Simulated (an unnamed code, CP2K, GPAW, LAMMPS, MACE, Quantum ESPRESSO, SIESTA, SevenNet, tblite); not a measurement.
**CP2K on glassy 52SiO2-24B2O3-12Na2O-12CaO (mol %) (84 atoms): settings against a plane-wave reference**

Aim: run glassy 52SiO2-24B2O3-12Na2O-12CaO (mol %) (84 atoms) in CP2K and see how near its forces come to a plane-wave reference.

Program: CP2K 2026.2. Level of theory: the method is named at each step. Results are calculated unless marked as measured.

### Step 1. Set-up

The cell holds 84 atoms: 13 Si, 12 B, 6 Na, 3 Ca and 50 O. Its edges and angles: a = 9.907 Å, b = 9.907 Å, c = 9.907 Å, α = 90.0°, β = 90.0°, γ = 90.0°. 84 atoms (13 Si, 12 B, 6 Na, 3 Ca, 50 O) placed at random at 2.3 g/cm³, melted at 3000 K for 20 ps at fixed volume with the Buckingham and Coulomb pair potential of Guillot and Sator (Geochim. Cosmochim. Acta 71, 1249 (2007)) with the boron terms of Wang et al. (J. Non-Cryst. Solids 498, 294 (2018)). Quenched from 3000 K to 300 K at 50 K/ps and fixed volume, held 10 ps at zero pressure.

The yardstick, on the same geometry:

```
method                                           : Kohn-Sham DFT, PBE, SSSP efficiency 1.3.0 pseudopotentials, plane waves (Quantum ESPRESSO 7.5); sssp-pbe-1.3.0-efficiency, cutoffs 60/480 Ry, Γ point
r.m.s. force component                           : 1.157 eV/Å
longest force                                    : 5.224 eV/Å
pressure                                         : 0.9523 GPa
gap (highest filled to lowest empty level) : 3.291 eV
time                                             : 1.8 min on 4 MPI ranks of Arm Neoverse V2, shared host
CPU time                                         : 7.1 min
```

### Step 2. PBE, DZVP-MOLOPT-SR, 1200/50 Ry, OT DIIS

Method: Kohn-Sham DFT, PBE, GTH-PBE pseudopotentials, Gaussian and plane waves, DZVP-MOLOPT-SR-GTH, orbital transformation.

Contents of input.inp:

```
&GLOBAL
  PROJECT cell
  RUN_TYPE ENERGY_FORCE
  PRINT_LEVEL LOW
&END GLOBAL
&FORCE_EVAL
  METHOD QS
  STRESS_TENSOR ANALYTICAL
  &DFT
    BASIS_SET_FILE_NAME BASIS_MOLOPT
    POTENTIAL_FILE_NAME GTH_POTENTIALS
    &MGRID
      CUTOFF 1200
      REL_CUTOFF 50
      NGRIDS 5
    &END MGRID
    &QS
      EPS_DEFAULT 1.0E-12
    &END QS
    &SCF
      SCF_GUESS ATOMIC
      EPS_SCF 1.0E-06
      MAX_SCF 30
      &OT
        MINIMIZER DIIS
        PRECONDITIONER FULL_ALL
        ENERGY_GAP 0.001
      &END OT
      &OUTER_SCF
        EPS_SCF 1.0E-06
        MAX_SCF 8
      &END OUTER_SCF
      &PRINT
        &RESTART OFF
        &END RESTART
      &END PRINT
    &END SCF
    &XC
      &XC_FUNCTIONAL PBE
      &END XC_FUNCTIONAL
    &END XC
    &PRINT
      &MULLIKEN ON
      &END MULLIKEN
      &HIRSHFELD ON
        SHAPE_FUNCTION DENSITY
      &END HIRSHFELD
      &MO_CUBES
        NHOMO 1
        NLUMO 4
        WRITE_CUBE F
      &END MO_CUBES
    &END PRINT
  &END DFT
  &SUBSYS
    &CELL
      A 9.90728 0.00000 0.00000
      B 0.00000 9.90728 0.00000
      C 0.00000 0.00000 9.90728
    &END CELL
    &COORD
      SCALED
      Si 0.91329 0.87729 0.51821
      Si 0.28364 0.44892 0.04252
      Si 0.76891 0.23315 0.78976
      Si 0.75657 0.84944 0.99369
      Si 0.96153 0.08840 0.30166
      Si 0.07985 0.37522 0.41590
      Si 0.26438 0.74086 0.70648
      Si 0.50762 0.04598 0.76513
      Si 0.55634 0.61140 0.42771
      Si 0.09841 0.95956 0.03928
      Si 0.47332 0.26262 0.17180
      Si 0.76253 0.35579 0.08013
      Si 0.82033 0.48194 0.59258
      B 0.92469 0.99906 0.79628
      B 0.32385 0.87648 0.96484
      B 0.39878 0.27154 0.67206
      B 0.44658 0.86705 0.55340
      B 0.63386 0.58640 0.94594
      B 0.03174 0.45467 0.15026
      B 0.55430 0.02056 0.06585
      B 0.35999 0.71004 0.15603
      B 0.99883 0.70910 0.02712
      B 0.37898 0.37256 0.44198
      B 0.39136 0.52116 0.81322
      B 0.98855 0.66030 0.74491
      Na 0.17334 0.05206 0.59746
      Na 0.12968 0.24504 0.87411
      Na 0.09602 0.71436 0.28266
      Na 0.22364 0.63931 0.43682
      Na 0.82480 0.57636 0.26565
      Na 0.27451 0.00288 0.30895
      Ca 0.59630 0.88522 0.31065
      Ca 0.63776 0.13385 0.47312
      Ca 0.67527 0.74001 0.67892
      O 0.34435 0.77851 0.27401
      O 0.68113 0.53276 0.51128
      O 0.37672 0.13781 0.71420
      O 0.91708 0.72459 0.45153
      O 0.39001 0.30809 0.30752
      O 0.44616 0.28602 0.54026
      O 0.96044 0.91389 0.67589
      O 0.51904 0.74997 0.50895
      O 0.40130 0.78763 0.04133
      O 0.72486 0.49871 0.00599
      O 0.87745 0.78092 0.08057
      O 0.26786 0.52506 0.89477
      O 0.11027 0.67996 0.67943
      O 0.62847 0.32308 0.16727
      O 0.50788 0.02778 0.93218
      O 0.37881 0.62417 0.70798
      O 0.40306 0.38061 0.75954
      O 0.89617 0.14026 0.75649
      O 0.43100 0.50768 0.43501
      O 0.95074 0.41953 0.50606
      O 0.31895 0.57565 0.14361
      O 0.51011 0.89980 0.69336
[... 24 atom lines left out ...]
      O 0.63788 0.14251 0.74242
      O 0.04746 0.21678 0.37056
      O 0.59362 0.64357 0.27115
      O 0.01084 0.57991 0.08135
    &END COORD
    &KIND Si
      BASIS_SET DZVP-MOLOPT-SR-GTH-q4
      POTENTIAL GTH-PBE-q4
    &END KIND
    &KIND B
      BASIS_SET DZVP-MOLOPT-SR-GTH-q3
      POTENTIAL GTH-PBE-q3
    &END KIND
    &KIND Na
      BASIS_SET DZVP-MOLOPT-SR-GTH-q9
      POTENTIAL GTH-PBE-q9
    &END KIND
    &KIND Ca
      BASIS_SET DZVP-MOLOPT-SR-GTH-q10
      POTENTIAL GTH-PBE-q10
    &END KIND
    &KIND O
      BASIS_SET DZVP-MOLOPT-SR-GTH-q6
      POTENTIAL GTH-PBE-q6
    &END KIND
  &END SUBSYS
  &PRINT
    &FORCES ON
    &END FORCES
    &STRESS_TENSOR ON
    &END STRESS_TENSOR
  &END PRINT
&END FORCE_EVAL
```

Command:

```sh
$ OMP_NUM_THREADS=2 cp2k.psmp -i input.inp > output.txt
```

Numbers of over 12 decimals in the logs are rounded to 6 here.

The program printed:

```text
CP2K| version string:                                       CP2K version 2026.2
 CP2K| Input file name                                                 input.inp
 GLOBAL| Basis set file name                                        BASIS_MOLOPT
 GLOBAL| Potential file name                                      GTH_POTENTIALS
 GLOBAL| Run type                                                   ENERGY_FORCE
 GLOBAL| Total number of message passing processes                             1
 GLOBAL| Number of threads for this process                                    2
 TOTAL NUMBERS AND MAXIMUM NUMBERS
  Total number of            - Atomic kinds:                                   5
                             - Atoms:                                         84
                             - Shell sets:                                    84
                             - Shells:                                       423
                             - Primitive Cartesian functions:                410
                             - Cartesian basis functions:                   1149
                             - Spherical basis functions:                   1071
  Maximum angular momentum of- Orbital basis functions:                        2
                             - Local part of the GTH pseudopotential:          2
                             - Non-local part of the GTH pseudopotential:      3
 SCF PARAMETERS         Density guess:                                    ATOMIC
                        max_scf:                                              30
                        eps_scf:                                        1.00E-06
                        Outer loop SCF in use
                        eps_scf                                         1.00E-06
                        max_scf                                                8
 Extrapolation method: initial_guess
 Number of electrons:                                                        472
[... lines left out ...]
  Step     Update method    Convergence         Total energy    Change
[... lines left out ...]
  Total energy:                                             -1287.684831
[... lines left out ...]
  Preconditioner : FULL_ALL            : diagonalization, state selective
  Precond_solver : DEFAULT
  stepsize       :    0.15000000                  energy_gap     :    0.00100000
  eps_taylor     :   0.10000E-15                  max_taylor     :             4
  ----------------------------------- OT ---------------------------------------
  Step     Update method    Convergence         Total energy    Change
[...]
5 OT DIIS     0.15E+00     0.00000105     -1287.6858754300 -8.75E-08
     6 OT DIIS     0.15E+00     0.00000031     -1287.6858754405 -1.05E-08
  *** SCF run converged in     6 steps ***
  Electronic density on regular grids:       -472.0000000000        0.0000000000
  Core density on regular grids:              471.9999999997       -0.0000000003
  Total charge density on r-space grids:       -0.0000000003
  Total charge density g-space grids:          -0.0000000003
  Overlap energy of the core charge distribution:               1.0661e-05
  Self energy of the core charge distribution:              -3261.029455
  Core Hamiltonian energy:                                    913.759530
  Hartree energy:                                            1327.025714
  Exchange-correlation energy:                               -267.441676
  Total energy:                                             -1287.685875
  outer SCF iter =    2 RMS gradient =   0.31E-06 energy =      -1287.6858754405
  outer SCF loop converged in   2 iterations or   36 steps
 !-----------------------------------------------------------------------------!
                     Mulliken Population Analysis
 #  Atom  Element  Kind  Atomic population                           Net charge
       1     Si       1          3.375712                              0.624288
       2     Si       1          3.248139                              0.751861
       3     Si       1          3.205151                              0.794849
[...]
83     O        5          6.651336                             -0.651336
      84     O        5          6.257817                             -0.257817
 # Total charge                            472.000000                 -0.000000
 !-----------------------------------------------------------------------------!
 !-----------------------------------------------------------------------------!
                           Hirshfeld Charges
  #Atom  Element  Kind  Ref Charge     Population                    Net charge
      1       Si     1       4.000          3.589                         0.411
      2       Si     1       4.000          3.500                         0.500
      3       Si     1       4.000          3.453                         0.547
[...]
83       O      5       6.000          6.383                        -0.383
     84       O      5       6.000          6.255                        -0.255
  Total Charge                                                           -0.000
 !-----------------------------------------------------------------------------!
  Eigenvalues of the occupied subspace spin            1
      -1.78638336     -1.78326731     -1.76951945     -1.76660555
      -1.75727048     -1.72836852     -1.36129188     -1.35761294
      -1.34440375     -0.76769994     -0.76545119     -0.76362411
[...]
0.12770989      0.13178412      0.13590860      0.14021359
 Fermi Energy [eV] :    3.815406
  Using OT eigensolver for additional unoccupied orbitals spin            1
  Lowest Eigenvalues of the unoccupied subspace spin            1
 WARNING : did not converge in ot_eigensolver
 number of iterations          299  exceeded maximum
 current gradient / target gradient   3.5636491242505552E-005  /    1.0000000000000001E-005
       0.25871183      0.29445232      0.29664676      0.30725186
 HOMO - LUMO gap [eV] :    3.224501
 ENERGY| Total FORCE_EVAL ( QS ) energy [hartree]          -1287.685875
 FORCES| Atomic forces [hartree/bohr]
 FORCES|   Atom     x               y               z               |f|
 FORCES|      1 -2.01066177E-02 -4.23193969E-02  2.19149930E-03   4.69042652E-02
 FORCES|      2 -3.55605706E-02  5.88305137E-02  1.21612069E-03   6.87536361E-02
 FORCES|      3  3.38521880E-03 -4.38062586E-02  4.12264259E-02   6.02500306E-02
[...]
FORCES|     83  2.23160629E-02  1.33947865E-02  3.39010908E-02   4.27400389E-02
 FORCES|     84 -1.65671717E-03 -1.19182387E-02  2.95399211E-02   3.18966466E-02
 FORCES| Sum    -8.90545484E-03 -5.53951018E-03 -2.93768467E-04
 FORCES| Total atomic force                                       1.04918825E-02
 STRESS| Analytical stress tensor [bar]
 STRESS|                        x                   y                   z
 STRESS|      x        8.39329077634E+03  -8.84630260421E+03  -9.69950942818E+03
 STRESS|      y       -8.84630260421E+03   1.95922046632E+04  -1.58231076345E+04
 STRESS|      z       -9.69950942818E+03  -1.58231076345E+04   2.40831741821E+04
 STRESS| 1/3 Trace                                             1.73562232072E+04
```

Banners, paths, timers and routine set-up lines are dropped from the logs unmarked, and long logs keep their key lines alone; longer cuts are marked.

The solver for the empty levels stopped short of its threshold, so the gap is rough.

Against the reference:

* r.m.s. force component: 1.211 eV/Å
* r.m.s. difference of force components: 137.9 meV/Å
* longest difference of force vectors: 471.8 meV/Å
* force difference over r.m.s. force: 11.92 %
* slope of forces against the reference's: 1.041
* correlation of force components: 0.9943
* gap (highest filled to lowest empty level): 3.224 eV
* gap difference: -0.0662 eV
* pressure: 1.736 GPa
* pressure difference: 0.7833 GPa

Length of the force difference by element (eV/Å):

```csv
element,atoms,mean,most
B,12,0.15,0.28
Ca,3,0.19,0.26
Na,6,0.29,0.35
O,50,0.23,0.44
Si,13,0.21,0.47
```

Local excerpt of 9 atoms (numbers count through the whole input) about Si11, picked at random; x, y, z are measured from there.

```csv
atom,x,y,z,distance (Å),bonds,Hirshfeld charge (e),Fx,Fy,Fz (eV/Å)
Si11,0.00,0.00,0.00,0.00,4,0.56,-0.21,3.05,1.23
O57,-0.85,0.63,-1.22,1.62,2,-0.27,1.26,-1.68,-0.54
O58,0.22,-1.62,-0.09,1.63,4,-0.19,0.23,-1.42,0.85
O39,-0.83,0.45,1.34,1.64,2,-0.26,0.86,-1.71,-1.06
O48,1.54,0.60,-0.04,1.65,2,-0.27,-0.44,-0.60,1.20
B20,0.80,-2.40,-1.05,2.74,3,0.34,0.09,0.02,-3.29
Si2,-1.88,1.85,-1.28,2.93,4,0.50,-1.83,3.03,0.06
B23,-0.93,1.09,2.68,3.04,4,0.24,-0.12,0.59,-0.71
Si12,2.87,0.92,-0.91,3.14,4,0.53,-0.03,0.74,-1.47
```

Forces lie 12 % from the reference's.

The forces add up to 0.54 eV/Å instead of zero, usually a sign of too coarse a grid.

### Step 3. PBE, DZVP-MOLOPT-SR, 1200/50 Ry, SIGN filter 1e-07, SCF 1e-07

Method: Kohn-Sham DFT, PBE, GTH-PBE pseudopotentials, Gaussian and plane waves, DZVP-MOLOPT-SR-GTH, linear-scaling purification of the density matrix.

Contents of input.inp:

```
&GLOBAL
  PROJECT cell
  RUN_TYPE ENERGY_FORCE
  PRINT_LEVEL LOW
&END GLOBAL
&FORCE_EVAL
  METHOD QS
  STRESS_TENSOR ANALYTICAL
  &DFT
    BASIS_SET_FILE_NAME BASIS_MOLOPT
    POTENTIAL_FILE_NAME GTH_POTENTIALS
    &MGRID
      CUTOFF 1200
      REL_CUTOFF 50
      NGRIDS 5
    &END MGRID
    &QS
      EPS_DEFAULT 1.0E-10
      LS_SCF T
    &END QS
    &LS_SCF
      PURIFICATION_METHOD SIGN
      EPS_FILTER 1.0E-07
      EPS_SCF 1.0E-07
      MAX_SCF 60
      S_PRECONDITIONER ATOMIC
      MIXING_FRACTION 0.45
      REPORT_ALL_SPARSITIES F
    &END LS_SCF
    &XC
      &XC_FUNCTIONAL PBE
      &END XC_FUNCTIONAL
    &END XC
    &PRINT
      &MULLIKEN ON
      &END MULLIKEN
    &END PRINT
  &END DFT
  &SUBSYS
    &CELL
      A 9.90728 0.00000 0.00000
      B 0.00000 9.90728 0.00000
      C 0.00000 0.00000 9.90728
    &END CELL
    &COORD
      Si 9.04822 8.69156 5.13405
      Si 2.81010 4.44758 0.42126
      Si 7.61781 2.30988 7.82437
      Si 7.49555 8.41564 9.84477
      Si 9.52615 0.87580 2.98863
      Si 0.79110 3.71741 4.12044
      Si 2.61929 7.33991 6.99930
      Si 5.02913 0.45554 7.58036
      Si 5.51182 6.05731 4.23744
      Si 0.97498 9.50663 0.38916
      Si 4.68931 2.60185 1.70207
      Si 7.55460 3.52491 0.79387
      Si 8.12724 4.77471 5.87086
      B 9.16116 9.89797 7.88897
      B 3.20847 8.68353 9.55894
      B 3.95083 2.69022 6.65829
      B 4.42439 8.59011 5.48269
      B 6.27983 5.80963 9.37169
      B 0.31446 4.50454 1.48867
      B 5.49161 0.20369 0.65239
[... 60 atom lines left out ...]
      O 6.31966 1.41189 7.35536
      O 0.47020 2.14770 3.67124
      O 5.88116 6.37603 2.68636
      O 0.10739 5.74533 0.80596
    &END COORD
    &KIND Si
      BASIS_SET DZVP-MOLOPT-SR-GTH-q4
      POTENTIAL GTH-PBE-q4
    &END KIND
    &KIND B
      BASIS_SET DZVP-MOLOPT-SR-GTH-q3
      POTENTIAL GTH-PBE-q3
    &END KIND
    &KIND Na
      BASIS_SET DZVP-MOLOPT-SR-GTH-q9
      POTENTIAL GTH-PBE-q9
    &END KIND
    &KIND Ca
      BASIS_SET DZVP-MOLOPT-SR-GTH-q10
      POTENTIAL GTH-PBE-q10
    &END KIND
    &KIND O
      BASIS_SET DZVP-MOLOPT-SR-GTH-q6
      POTENTIAL GTH-PBE-q6
    &END KIND
  &END SUBSYS
  &PRINT
    &FORCES ON
    &END FORCES
    &STRESS_TENSOR ON
    &END STRESS_TENSOR
  &END PRINT
&END FORCE_EVAL
```

The program printed:

```text
CP2K| version string:                                       CP2K version 2026.2
 CP2K| Input file name                                                 input.inp
 GLOBAL| Basis set file name                                        BASIS_MOLOPT
 GLOBAL| Potential file name                                      GTH_POTENTIALS
[... lines left out ...]
 Re-scaling the density matrix to get the right number of electrons
[... lines left out ...]
 Density matrix:  iter, mu, trace error:  1  -0.100000000   -76.999999825
 Density matrix:  iter, mu, trace error:  2  -0.090000000   -66.999999994
 Density matrix:  iter, mu, trace error:  3  -0.070000000   -51.999999969
[... lines left out ...]
 Density matrix:  iter, mu, trace error:  1   0.200000000     0.000000490
[... lines left out ...]
 Density matrix:  iter, mu, trace error:  1   0.200000000     0.000000019
[... lines left out ...]
 SCF run converged in    12 steps.
[... lines left out ...]
 ENERGY| Total FORCE_EVAL ( QS ) energy [hartree]          -1287.685832
[... lines left out ...]
 FORCES|      1 -2.00398327E-02 -4.46522228E-02  1.18227482E-03   4.89572637E-02
 FORCES|      2 -3.54898180E-02  5.89435164E-02  1.26858983E-03   6.88147849E-02
 FORCES|      3  3.33399778E-03 -4.36924508E-02  4.13594865E-02   6.02557293E-02
[...]
FORCES|     83  2.20860046E-02  1.32623282E-02  3.49047058E-02   4.33822479E-02
 FORCES|     84 -1.62941983E-03 -1.19119591E-02  2.95165339E-02   3.18712340E-02
 FORCES| Sum    -8.90603712E-03 -5.54014565E-03 -2.89490450E-04
 FORCES| Total atomic force                                       1.04925934E-02
 STRESS| Analytical stress tensor [bar]
 STRESS|                        x                   y                   z
 STRESS|      x        8.48819975251E+03  -8.87374574772E+03  -9.65448833462E+03
 STRESS|      y       -8.87374574772E+03   1.96919607059E+04  -1.58341135871E+04
 STRESS|      z       -9.65448833462E+03  -1.58341135871E+04   2.41839331987E+04
 STRESS| 1/3 Trace                                             1.74546978857E+04
```

Compared with the plane-wave run:

```yaml
r_m_s_force_component: 1.215 eV/Å
r_m_s_difference_of_force_components: 141.9 meV/Å
longest_difference_of_force_vectors: 548.1 meV/Å
force_difference_over_r_m_s_force: 12.26 %
slope_of_forces_against_the_reference_s: 1.044
correlation_of_force_components: 0.994
pressure: 1.746 GPa
pressure_difference: 0.7932 GPa
energy_less_the_same_level_run_s: 0.0139 meV/atom
r_m_s_force_difference_from_the_same_level_run: 14.21 meV/Å
```

Against the first run (12 %), the force difference from the reference is 12 % (12 SCF steps against 36): another solver or mixer reaches the same state.

The forces add up to 0.54 eV/Å instead of zero, usually a sign of too coarse a grid.

(Continued in part 2 of 2.)

[Also dropped from logs without a mark: logging warnings of Python, and SIESTA's first energy breakdown and zero terms.]

[Logs are printed without paths, hosts, clocks, repeated set-up lines and the standing remarks that a program may print on its own settings, such as how far it seeks lower states.]

[Hosts, paths, dates, database ids (printed as entryN), source tags and the programs' standing remarks are cut or masked in the printed files.]
